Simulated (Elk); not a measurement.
# NaVBr3: cost and accuracy of the functional

How far do the magnetic results of NaVBr3 hang on the functional?

Main program and level: Elk 11.2.3 (patched build); several functionals; all-electron APW+lo, Dirac cores, scalar-relativistic bands.

### Step 1. Starting point

The structure is cubic, space group Pm-3m (No. 221). The conventional cell has a = 4.193 Å, b = 4.193 Å, c = 4.193 Å, α = 90.00°, β = 90.00°, γ = 90.00°. Na has 12 Br at 2.96 Å nearest. Nearest to V lie 6 Br at 2.10 Å. Br has 2 V at 2.10 Å and 4 Na at 2.96 Å nearest. invented: RbMnF3 (Pm-3m) with Br for F, V for Mn, Na for Rb. Farther neighbours and most contacts between anions are not listed.

The cell is a made-up one and need not be a known phase.

The V–Br (2.10 Å) distance is far shorter than such contacts usually are: the cell is unrelaxed and compressed, and its state need not be the compound's.

### Step 2. Set 1 (LDA (Perdew-Wang)), start ferro +

Each set takes another functional on the same cell and mesh.

The last three numbers of an atom's line are a seed field in its sphere. It points against the wanted moment and shrinks by the factor reducebf each loop.

elk.in

```
tasks
  0

xctype
  3

rgkmax
  7.0

nempty
  12

swidth
  0.005

reducebf
  0.6

epsengy
  1e-05

maxscl
  100

lmaxi
  2

spinpol
  .true.

sppath
  './'

avec
  7.92325692341 0.00000000000 0.00000000000
  0.00000000000 7.92325692341 0.00000000000
  0.00000000000 0.00000000000 7.92325692341

atoms
  3
  'Na.in'
  1
  0.0000000000 0.0000000000 0.0000000000   0.000000 0.000000 0.000000
  'V.in'
  1
  0.5000000000 0.5000000000 0.5000000000   0.000000 0.000000 -0.150000
  'Br.in'
  3
  0.5000000000 0.0000000000 0.5000000000   0.000000 0.000000 0.000000
  0.5000000000 0.5000000000 0.0000000000   0.000000 0.000000 0.000000
  0.0000000000 0.5000000000 0.5000000000   0.000000 0.000000 0.000000

ngridk
  6 6 6
```

Launch:

```
$ OMP_NUM_THREADS=4 elk
```

Then come: set 2 (PBE), start ferro +; set 3 (PBEsol), start ferro +; set 4 (revPBE), start ferro +; set 5 (Wu-Cohen GGA), start ferro +; set 6 (AM05), start ferro +; the sets together. Settings of the main run: 6×6×6 k-mesh, tasks 0, collinear spin, RK_max 7, nempty 12, swidth 0.005 Ha, reducebf 0.6, epsengy 1.00e-5 Ha, maxscl 100, lmaxi 2, spinpol on, smearing width 0.136057 eV, mesh matched on, starting moments 0 2 0 0 0 μB.

Before running: what should come out for the range of the moment in the table, first start?

For the first start the functionals give moments from 0.763 to 0.981 μB; all use the same cell, so differences in their own lattice constants don't enter. Only the parallel start was run, so no other order was compared. With a GGA and lmaxo under 10 this build's totals carry angular errors that reach some ten meV an atom in oxides, so smaller differences are in doubt.

```
range of the moment in the table, first start : 0.763 to 0.981 μB
```

Wall times in the study that this comes from, which may hold more runs than are used here (Elk, NaVBr3, 5 atoms, k-mesh 6×6×6), all on 4 threads of Intel Xeon Platinum 8175M at 2.50GHz (Skylake/Cascade Lake), shared host:

| level | wall time |
| --- | --- |
| LDA, LAPW, spin-polarised | 4 min |
| PBE, LAPW, spin-polarised | 5.8 min |
| PBEsol, LAPW, spin-polarised | 5.8 min |
| revPBE, LAPW, spin-polarised | 6.2 min |
| Wu-Cohen, LAPW, spin-polarised | 6.3 min |
| AM05, LAPW, spin-polarised | 17 min |

[Logs and program files are shortened in this print: banners, set-up blocks, solver, clock and traceback lines can be left out without a mark of their own.]

[Logs are printed without paths, hosts, clocks, repeated set-up lines and the standing remarks that a program may print on its own settings, such as how far it seeks lower states.]

[Hosts, paths, dates, database ids (printed as entryN), source tags and the programs' standing remarks are cut or masked in the printed files.]

[Where a cell is said to come from a database of computed structures, the database is the Materials Project.]
